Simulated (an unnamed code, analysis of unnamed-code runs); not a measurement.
**Migration in Li2O (Fm-3m): H turning about O, charge +1**

How high is the barrier when H changes place in Li2O (Fm-3m)? The case: H turning about O, charge +1, in a cell of 81 host atoms with 1 H put in.

Main program and level: unnamed code; plane-wave PAW DFT, PBEsol; nudged elastic band between two relaxed defect structures at fixed charge in a uniform background; PAW set soft_1.

### 1. The structure

The cell holds 82 atoms: 54 Li, 27 O and 1 H. Its edges and angles: a = 9.712 Å, b = 9.712 Å, c = 9.712 Å, α = 60.0°, β = 60.0°, γ = 60.0°. It derives from Li2O (space group Fm-3m). Nearest the centre at fractional (0.616, 0.384, 0.667): O72 at 0.49 Å, H82 at 0.85 Å, Li44 at 1.61 Å, Li40 at 1.61 Å, Li34 at 2.04 Å, Li71 at 2.04 Å, Li68 at 2.04 Å, Li31 at 2.04 Å. The cell carries charge +1.

The cell's shortest repeat is 9.7 Å.

### 2. Relaxation of the start point, charge +1

A barrier is counted from a minimum, so both ends are relaxed first. Small random displacements break the symmetry of the ideal sites, so that the defect can distort if it gains by it. The charge of +1 is set by the electron count, and a uniform background keeps the cell neutral.

qp1.start/input.yaml reads:

```yaml
crystal:
  lattice:
    - [0.0, 6.86718926, 6.86718926]
    - [6.86718926, 0.0, 6.86718926]
    - [6.86718926, 6.86718926, 0.0]
  atoms:
    - { symbol: Li, position: [0.25, 0.25, 0.25] }
    - { symbol: Li, position: [0.08333333, 0.08333333, 0.08333333] }
    - { symbol: O, position: [0.0, 0.0, 0.0] }
    - { symbol: Li, position: [0.25, 0.25, 0.58333333] }
    - { symbol: Li, position: [0.08333333, 0.08333333, 0.41666667] }
    - { symbol: O, position: [0.0, 0.0, 0.33333333] }
    - { symbol: Li, position: [0.25, 0.25, 0.91666667] }
    - { symbol: Li, position: [0.08333333, 0.08333333, 0.75] }
    - { symbol: O, position: [0.0, 0.0, 0.66666667] }
    - { symbol: Li, position: [0.25, 0.58333333, 0.25] }
    - { symbol: Li, position: [0.08333333, 0.41666667, 0.08333333] }
    - { symbol: O, position: [0.0, 0.33333333, 0.0] }
    - { symbol: Li, position: [0.25, 0.58333333, 0.58333333] }
    - { symbol: Li, position: [0.08333333, 0.41666667, 0.41666667] }
    - { symbol: O, position: [0.0, 0.33333333, 0.33333333] }
    - { symbol: Li, position: [0.25, 0.58333333, 0.91666667] }
    - { symbol: Li, position: [0.08333333, 0.41666667, 0.75] }
    - { symbol: O, position: [0.0, 0.33333333, 0.66666667] }
    - { symbol: Li, position: [0.25, 0.91666667, 0.25] }
    - { symbol: Li, position: [0.08333333, 0.75, 0.08333333] }
    - { symbol: O, position: [0.0, 0.66666667, 0.0] }
    - { symbol: Li, position: [0.25, 0.91666667, 0.58333333] }
    - { symbol: Li, position: [0.08333333, 0.75, 0.41666667] }
    - { symbol: O, position: [0.0, 0.66666667, 0.33333333] }
    - { symbol: Li, position: [0.25, 0.91666667, 0.91666667] }
    - { symbol: Li, position: [0.08333333, 0.75, 0.75] }
    - { symbol: O, position: [0.0, 0.66666667, 0.66666667] }
    - { symbol: Li, position: [0.58333333, 0.25, 0.25] }
    - { symbol: Li, position: [0.41666667, 0.08333333, 0.08333333] }
    - { symbol: O, position: [0.33333333, 0.0, 0.0] }
    - { symbol: Li, position: [0.58333333, 0.25, 0.58333333] }
    - { symbol: Li, position: [0.41666667, 0.08333333, 0.41666667] }
    - { symbol: O, position: [0.33333333, 0.0, 0.33333333] }
    - { symbol: Li, position: [0.58333333, 0.25, 0.91666667] }
    - { symbol: Li, position: [0.41666667, 0.08333333, 0.75] }
    - { symbol: O, position: [0.33333333, 0.0, 0.66666667] }
    - { symbol: Li, position: [0.58333333, 0.58333333, 0.25] }
    - { symbol: Li, position: [0.41666667, 0.41666667, 0.08333333] }
    - { symbol: O, position: [0.33333333, 0.33333333, 0.0] }
    - { symbol: Li, position: [0.58333333, 0.58333333, 0.58333333] }
    - { symbol: Li, position: [0.41666667, 0.41666667, 0.41666667] }
    - { symbol: O, position: [0.33333333, 0.33333333, 0.33333333] }
    - { symbol: Li, position: [0.58333333, 0.58333333, 0.91666667] }
    - { symbol: Li, position: [0.41666667, 0.41666667, 0.75] }
    - { symbol: O, position: [0.33333333, 0.33333333, 0.66666667] }
    - { symbol: Li, position: [0.58333333, 0.91666667, 0.25] }
    - { symbol: Li, position: [0.41666667, 0.75, 0.08333333] }
    - { symbol: O, position: [0.33333333, 0.66666667, 0.0] }
    - { symbol: Li, position: [0.58333333, 0.91666667, 0.58333333] }
    - { symbol: Li, position: [0.41666667, 0.75, 0.41666667] }
    - { symbol: O, position: [0.33333333, 0.66666667, 0.33333333] }
    - { symbol: Li, position: [0.58333333, 0.91666667, 0.91666667] }
    - { symbol: Li, position: [0.41666667, 0.75, 0.75] }
    - { symbol: O, position: [0.33333333, 0.66666667, 0.66666667] }
    - { symbol: Li, position: [0.91666667, 0.25, 0.25] }
    - { symbol: Li, position: [0.75, 0.08333333, 0.08333333] }
    - { symbol: O, position: [0.66666667, 0.0, 0.0] }
    - { symbol: Li, position: [0.91666667, 0.25, 0.58333333] }
    - { symbol: Li, position: [0.75, 0.08333333, 0.41666667] }
    - { symbol: O, position: [0.66666667, 0.0, 0.33333333] }
    - { symbol: Li, position: [0.91666667, 0.25, 0.91666667] }
    - { symbol: Li, position: [0.75, 0.08333333, 0.75] }
    - { symbol: O, position: [0.66666667, 0.0, 0.66666667] }
    - { symbol: Li, position: [0.91666667, 0.58333333, 0.25] }
    - { symbol: Li, position: [0.75, 0.41666667, 0.08333333] }
    - { symbol: O, position: [0.66666667, 0.33333333, 0.0] }
    - { symbol: Li, position: [0.91666667, 0.58333333, 0.58333333] }
    - { symbol: Li, position: [0.75, 0.41666667, 0.41666667] }
    - { symbol: O, position: [0.66666667, 0.33333333, 0.33333333] }
    - { symbol: Li, position: [0.91666667, 0.58333333, 0.91666667] }
    - { symbol: Li, position: [0.75, 0.41666667, 0.75] }
    - { symbol: O, position: [0.66666667, 0.33333333, 0.66666667] }
    - { symbol: Li, position: [0.91666667, 0.91666667, 0.25] }
    - { symbol: Li, position: [0.75, 0.75, 0.08333333] }
    - { symbol: O, position: [0.66666667, 0.66666667, 0.0] }
    - { symbol: Li, position: [0.91666667, 0.91666667, 0.58333333] }
    - { symbol: Li, position: [0.75, 0.75, 0.41666667] }
    - { symbol: O, position: [0.66666667, 0.66666667, 0.33333333] }
    - { symbol: Li, position: [0.91666667, 0.91666667, 0.91666667] }
    - { symbol: Li, position: [0.75, 0.75, 0.75] }
    - { symbol: O, position: [0.66666667, 0.66666667, 0.66666667] }
    - { symbol: H, position: [0.56537, 0.333333, 0.666667] }
total_charge: 1
basis:
  ecutwfc: 420
  xc_grid: 2
hamiltonian:
  xc: pbesol
  pseudopotentials: { kind: paw, paw: { folder: soft_1 }, xc_functional: pbe }
kpoints:
  mp_grid: { grid: [1, 1, 1], shift: [0.25, 0.25, 0.25] }
scf:
  occupations: { method: fixed }
  max_iter: 120
output:
  forces: true
relax:
  f_tol: 0.02
  max_steps: 70
  random_displacement: { amplitude: 0.03, seed: 7426 }
```

The run is started by

```sh
dft run input.yaml --threads 4 --pin off --max-ram 8478MiB --backend cpu --events-out ev --progress --plain --runs-dir out
```

Numbers of over 12 decimals in the logs are rounded to 6 here.

Output:

```text
[... repeated set-up lines and file paths are left out, and long positions are rounded to six places ...]
The last accepted step is kept in <dir> (removed where the run ends without a failure and the disk answers)
Engine: dft, aarch64-unknown-linux-gnu
Pseudopotentials: kind: paw
Pseudopotential: Li, paw, valence charge 3, recommended cutoff 420 eV (normal), soft_1/Li.paw
Pseudopotential: O, paw, valence charge 6, recommended cutoff 420 eV (normal), soft_1/O.paw
Pseudopotential: H, paw, valence charge 1, recommended cutoff 420 eV (normal), soft_1/H.paw
Functional definition: PBEsol
  exchange = pbesol_x
  correlation = pbesol_c
Crystal: 82 atoms, lattice volume = 647.690 Å³
Basis set: ecut = 420 eV, 12627 PW (Γ), exchange–correlation on 144×144×144 points (8 copies of the dense FFT grid, shifted against one another)
Bands: 244, of which v1, the nominal top of the filled ones, is band 162 counted from 1 (161 counted from 0)
Symmetry: 1 space group operations
k-points: 1
Non-local potential: Li, projectors of the file, l = 0: 3, l = 1: 2, l = 2: 1
Non-local potential: O, projectors of the file, l = 0: 2, l = 1: 2, l = 2: 1
Non-local potential: H, projectors of the file, l = 0: 2, l = 1: 1
PAW form: soft (Blöchl's): semilocal exchange-correlation on the pseudo side does not see the compensation charge
PAW frozen core: O, regenerated for the run's functional, and the local potential with it (the file was generated under x = pbe(κ = 0.804, μ = 0.219515), c = pbe(β = 0.066725))
PAW one-centre angular grid: Li, 110 points (default); XC on 64 Gauss nodes
PAW one-centre angular grid: O, 110 points (default); XC on 64 Gauss nodes
PAW one-centre angular grid: H, 110 points (default); XC on 64 Gauss nodes
Initial density: superposition of atomic densities (chi_scale 0.1, normalization cell, long waves kept (reshape's long-wave potential 0.03 eV rms))
Initial wavefunctions: pseudopotential atomic-orbital guess
Functional: x = pbesol(κ = 0.804, μ = 0.123457), c = pbesol(β = 0.046)
SCF iter   1: F=—  HF=-26203.589842 eV  |F-HF|=—  |Δ(HF+E_count)|=         —  Δρ=5.21e-2  dr2=1.37e1  ethr=3.10e-3  ⟨swp⟩=4.0  Hψ=771  notcnv=0  defer=75
preconditioner: auto → Resta (q_TF=auto, 2.431 Å⁻¹)  ε∞=2.9  [insulator: Δε(μ)=5.164 eV  Ē_g=15.678 eV  n_scr=168 (ndim 8)  ℏωp=21.4 eV  f_vac=0.000  ε∞_Penn≈2.9]
SCF iter   2: F=—  HF=-26203.489658 eV  |F-HF|=—  |Δ(HF+E_count)|=   1.00e-1  Δρ=3.06e-2  dr2=4.74e0  ethr=3.10e-3  ⟨swp⟩=2.0  Hψ=338  notcnv=0  defer=77
SCF iter   3: F=—  HF=-26204.302260 eV  |F-HF|=—  |Δ(HF+E_count)|=   8.13e-1  Δρ=1.44e-2  dr2=1.06e0  ethr=1.46e-3  ⟨swp⟩=3.0  Hψ=330  notcnv=0  defer=41
automatic band count: iteration 3 solves 208 bands in place of 244: the levels show a gap, and the empty bands left out lie too high to hold charge; the band table lists the bands solved (type scf.n_extra_bands for more)
SCF iter   4: F=—  HF=-26204.070793 eV  |F-HF|=—  |Δ(HF+E_count)|=   2.31e-1  Δρ=2.30e-3  dr2=2.61e-2  ethr=3.26e-4  ⟨swp⟩=3.0  Hψ=362  notcnv=0  defer=44
SCF iter   5: F=—  HF=-26204.097281 eV  |F-HF|=—  |Δ(HF+E_count)|=   2.65e-2  Δρ=1.31e-3  dr2=8.48e-3  ethr=8.07e-6  ⟨swp⟩=2.0  Hψ=325  notcnv=0  defer=44
SCF iter   6: F=—  HF=-26204.095932 eV  |F-HF|=—  |Δ(HF+E_count)|=   1.35e-3  Δρ=2.62e-4  dr2=2.82e-4  ethr=2.62e-6  ⟨swp⟩=2.0  Hψ=279  notcnv=0  defer=44
SCF iter   7: F=—  HF=-26204.096148 eV  |F-HF|=—  |Δ(HF+E_count)|=   2.16e-4  Δρ=1.04e-4  dr2=5.68e-5  ethr=8.69e-8  ⟨swp⟩=2.0  Hψ=276  notcnv=0  defer=44
SCF iter   8: F=—  HF=-26204.096169 eV  |F-HF|=—  |Δ(HF+E_count)|=   2.07e-5  Δρ=5.57e-5  dr2=1.29e-5  ethr=1.75e-8  ⟨swp⟩=2.0  Hψ=275  notcnv=0  defer=44
SCF iter   9: F=-26204.096171 eV  HF=-26204.096171 eV  |F-HF|=2.23e-7  |Δ(HF+E_count)|=   2.20e-6  Δρ=1.39e-5  dr2=7.79e-7  ethr=3.09e-9  ⟨swp⟩=3.0  Hψ=482  notcnv=0
SCF 1 converged in 9 iterations: F = -26204.096171 eV  dr2 = 7.79e-7
  greatest PAW one-centre occupation: 1.000 electrons in one spin orbital (limit 2), on the Li atom at site 30 (counted from 0), in its partial waves of l = 0
relax step   1: F+E_penalty+E_count = -26204.09617115 eV  Δ(F+E_penalty+E_count) = +0.000e0 eV  max|allowed force component| = 3.987e0 eV/Å  Δτ_max = 0.0000 Å  (9 SCF iters, dr2 threshold 1.00e-5 eV, accepted)
[... the SCF cycles and remarks between the steps are left out from here to the last step ...]
relax step   2: F+E_penalty+E_count = -26205.43592682 eV  Δ(F+E_penalty+E_count) = -1.340e0 eV  max|allowed force component| = 2.362e0 eV/Å  Δτ_max = 0.1145 Å  (6 SCF iters, dr2 threshold 1.00e-4 eV, accepted)
relax step   3: F+E_penalty+E_count = -26206.25046511 eV  Δ(F+E_penalty+E_count) = -8.145e-1 eV  max|allowed force component| = 6.909e-1 eV/Å  Δτ_max = 0.2000 Å  (6 SCF iters, dr2 threshold 1.00e-4 eV, accepted)
relax step   4: F+E_penalty+E_count = -26206.36387959 eV  Δ(F+E_penalty+E_count) = -1.134e-1 eV  max|allowed force component| = 8.043e-1 eV/Å  Δτ_max = 0.2000 Å  (6 SCF iters, dr2 threshold 4.09e-5 eV, accepted)
relax step   5: F+E_penalty+E_count = -26206.38665838 eV  Δ(F+E_penalty+E_count) = -2.278e-2 eV  max|allowed force component| = 6.062e-1 eV/Å  Δτ_max = 0.2000 Å  (6 SCF iters, dr2 threshold 5.54e-5 eV, accepted)
relax step   6: F+E_penalty+E_count = -26206.41074744 eV  Δ(F+E_penalty+E_count) = -2.409e-2 eV  max|allowed force component| = 1.263e-1 eV/Å  Δτ_max = 0.2000 Å  (6 SCF iters, dr2 threshold 1.00e-4 eV, accepted)
relax step   7: F+E_penalty+E_count = -26206.41602434 eV  Δ(F+E_penalty+E_count) = -5.277e-3 eV  max|allowed force component| = 3.007e-2 eV/Å  Δτ_max = 0.0943 Å  (7 SCF iters, dr2 threshold 9.97e-7 eV, accepted)
SCF iter   1: F=—  HF=-26206.415686 eV  |F-HF|=—  |Δ(HF+E_count)|=         —  Δρ=4.64e-4  dr2=6.49e-4  ethr=1.93e-6  ⟨swp⟩=3.0  Hψ=416  notcnv=0  defer=44
automatic band count: iteration 1 solves 208 bands in place of 244: the levels show a gap, and the empty bands left out lie too high to hold charge; the band table lists the bands solved (type scf.n_extra_bands for more)
SCF iter   2: F=—  HF=-26206.415741 eV  |F-HF|=—  |Δ(HF+E_count)|=   5.47e-5  Δρ=2.46e-4  dr2=1.94e-4  ethr=2.00e-7  ⟨swp⟩=2.0  Hψ=219  notcnv=0  defer=44
SCF iter   3: F=—  HF=-26206.415758 eV  |F-HF|=—  |Δ(HF+E_count)|=   1.73e-5  Δρ=9.15e-5  dr2=4.47e-5  ethr=6.00e-8  ⟨swp⟩=2.0  Hψ=317  notcnv=0  defer=42
SCF iter   4: F=—  HF=-26206.416130 eV  |F-HF|=—  |Δ(HF+E_count)|=   3.72e-4  Δρ=1.93e-5  dr2=1.52e-6  ethr=1.38e-8  ⟨swp⟩=3.0  Hψ=275  notcnv=0  defer=42
SCF iter   5: F=—  HF=-26206.416131 eV  |F-HF|=—  |Δ(HF+E_count)|=   3.51e-7  Δρ=8.72e-6  dr2=3.99e-7  ethr=4.68e-10  ⟨swp⟩=2.0  Hψ=274  notcnv=0  defer=42
SCF iter   6: F=-26206.416131 eV  HF=-26206.416131 eV  |F-HF|=2.87e-8  |Δ(HF+E_count)|=   6.68e-8  Δρ=2.95e-6  dr2=4.37e-8  ethr=3.09e-11  ⟨swp⟩=3.0  Hψ=658  notcnv=0
SCF 8 converged in 6 iterations: F = -26206.416131 eV  dr2 = 4.37e-8
relax step   8: F+E_penalty+E_count = -26206.41613054 eV  Δ(F+E_penalty+E_count) = -1.062e-4 eV  max|allowed force component| = 7.318e-3 eV/Å  Δτ_max = 0.0104 Å  (6 SCF iters, accepted)
SCF converged after 6 iterations
Free energy (F): -26206.416131 eV
Harris-Foulkes:  -26206.416131 eV  (|F-HF|=2.87e-8)
Internal energy: -26206.416131 eV  (E = F + TS)
E sigma→0 (E₀):  -26206.416131 eV
Fermi energy:    2.969026 eV
--- Per-component energies (eV) ---
  E_band       = -4611.360091
  E_kinetic    = 5535.693327
  E_local      = -15521.033404  (includes V_loc(G=0)·N_el)
  E_nonlocal   = 388.664889
  E_hartree    = 5099.653053
  E_xc         = -2445.106250
  E_vxc        = -3147.902720  (∫ρ·V_xc dr)
  E_paw        = -5465.028124  (= ΣΔE_a)
  E_vpaw       = -2066.123063  (= ΣTr[D̂ρ^β])
  E_aug_tail   = 0.036034  (compensation charges beyond the density's cutoff)
  E_ewald      = -13800.248430
  E_core_change = 0.952774  (= ΣΔE_core)
  E_smearing   = -0.000000  (= −TS)
  E_closure    = -0.000000  (closes the sum)
  E_deformation_potential = 17.803399  (in the stress; not in F)
  Σ components = -26206.416131   (vs F -26206.416131, Δ=0.00e0)
--- Forces (eV/Å), atoms counted from 1 ---
  atom   1  Li    -0.00261282    -0.00561177     0.00270915
  atom   2  Li     0.00404295     0.00535262    -0.00561123
  [... 28 atoms left out ...]
  atom  31  Li    -0.00170327    -0.00352021     0.00731770
  [... 2 atoms left out ...]
  atom  34  Li    -0.00203105    -0.00352373     0.00246192
  [... 5 atoms left out ...]
  atom  40  Li    -0.00606844    -0.00393569     0.00113289
  [... 3 atoms left out ...]
  atom  44  Li     0.00205521     0.00685746    -0.00120325
  [... 13 atoms left out ...]
  atom  58  Li    -0.00278489    -0.00576537     0.00280314
  [... 3 atoms left out ...]
  atom  62  Li     0.00313496     0.00513863    -0.00255931
  [... 5 atoms left out ...]
  atom  68  Li     0.00255590     0.00385590    -0.00259150
  [... 2 atoms left out ...]
  atom  71  Li     0.00255579     0.00405328    -0.00379266
  atom  72  O      0.00033660    -0.00039055    -0.00040385
  [... 9 atoms left out ...]
  atom  82  H     -0.00093537    -0.00055039     0.00092588
  max |Σ_I F_I| component: 7.81e-5 eV/Å
--- Relaxed structure (8 steps of the walk, 8 accepted, 0 SCFs on fresh bases) ---
  F+E_penalty+E_count = -26206.41613054 eV   max|allowed force component| = 7.318e-3 eV/Å
  atoms:
    - { symbol: Li, position: [0.250239, 0.248503, 0.251807] }
    - { symbol: Li, position: [0.083006, 0.080367, 0.084327] }
    [... 28 atoms left out ...]
    - { symbol: Li, position: [0.576115, 0.230664, 0.577811] }
    [... 2 atoms left out ...]
    - { symbol: Li, position: [0.576355, 0.247435, 0.927723] }
    [... 5 atoms left out ...]
    - { symbol: Li, position: [0.577274, 0.610585, 0.578935] }
    [... 3 atoms left out ...]
    - { symbol: Li, position: [0.386756, 0.422348, 0.768738] }
    [... 13 atoms left out ...]
    - { symbol: Li, position: [0.926156, 0.247415, 0.577963] }
    [... 3 atoms left out ...]
    - { symbol: Li, position: [0.751262, 0.073183, 0.752636] }
    [... 5 atoms left out ...]
    - { symbol: Li, position: [0.767358, 0.422350, 0.388153] }
    [... 2 atoms left out ...]
    - { symbol: Li, position: [0.751628, 0.422705, 0.752987] }
    - { symbol: O, position: [0.665062, 0.334351, 0.666572] }
    [... 9 atoms left out ...]
    - { symbol: H, position: [0.593725, 0.402445, 0.595087] }
```

It took 39 s on 4 threads of Arm Neoverse V2, shared host; peak memory 1.1 GiB.

Relaxation path:

```csv
step,energy less that of the first step (eV),largest force component (eV/Å)
1,0.0000,3.9870
2,-1.3398,2.3615
3,-2.1543,0.6909
4,-2.2677,0.8043
5,-2.2905,0.6062
6,-2.3146,0.1263
7,-2.3199,0.0301
8,-2.3200,0.0073
```

The atoms that moved most (Å, from the sites as typed, ahead of the random displacement, the mean shift of all atoms taken out):

```csv
atom,dx,dy,dz,length
H82,-0.019,-0.297,0.669,0.732
Li31,-0.173,-0.088,-0.183,0.267
Li44,0.165,-0.077,-0.167,0.247
Li68,-0.159,-0.077,0.157,0.237
Li40,0.154,-0.072,0.145,0.224
Li34,0.056,0.028,-0.066,0.091
Li62,-0.054,0.026,-0.062,0.086
Li71,0.059,0.031,0.052,0.085
```

Neighbours of H82 at the end:

```csv
atom,distance (Å)
O72,0.981
Li31,1.853
Li68,1.862
Li44,1.863
Li40,1.876
O69,2.587
O45,2.588
O78,2.624
O54,2.625
```

Read from the output:

| Quantity | Value |
| --- | --- |
| free energy | -26206.4161 eV |
| r.m.s. move of the farther half of the atoms | 0.01320 Å |
| largest move from the ideal geometry of this structure, a common shift of the far atoms taken out | 0.7382 Å |

The relaxation gained 2.320 eV and ended with a largest force component of 0.0073 eV/Å.

(Part 1 of 4 ends here.)

[Logs are printed without paths, hosts, clocks, repeated set-up lines and the standing remarks that a program may print on its own settings, such as how far it seeks lower states.]

[Hosts, paths, dates, database ids (printed as entryN), source tags and the programs' standing remarks are cut or masked in the printed files.]
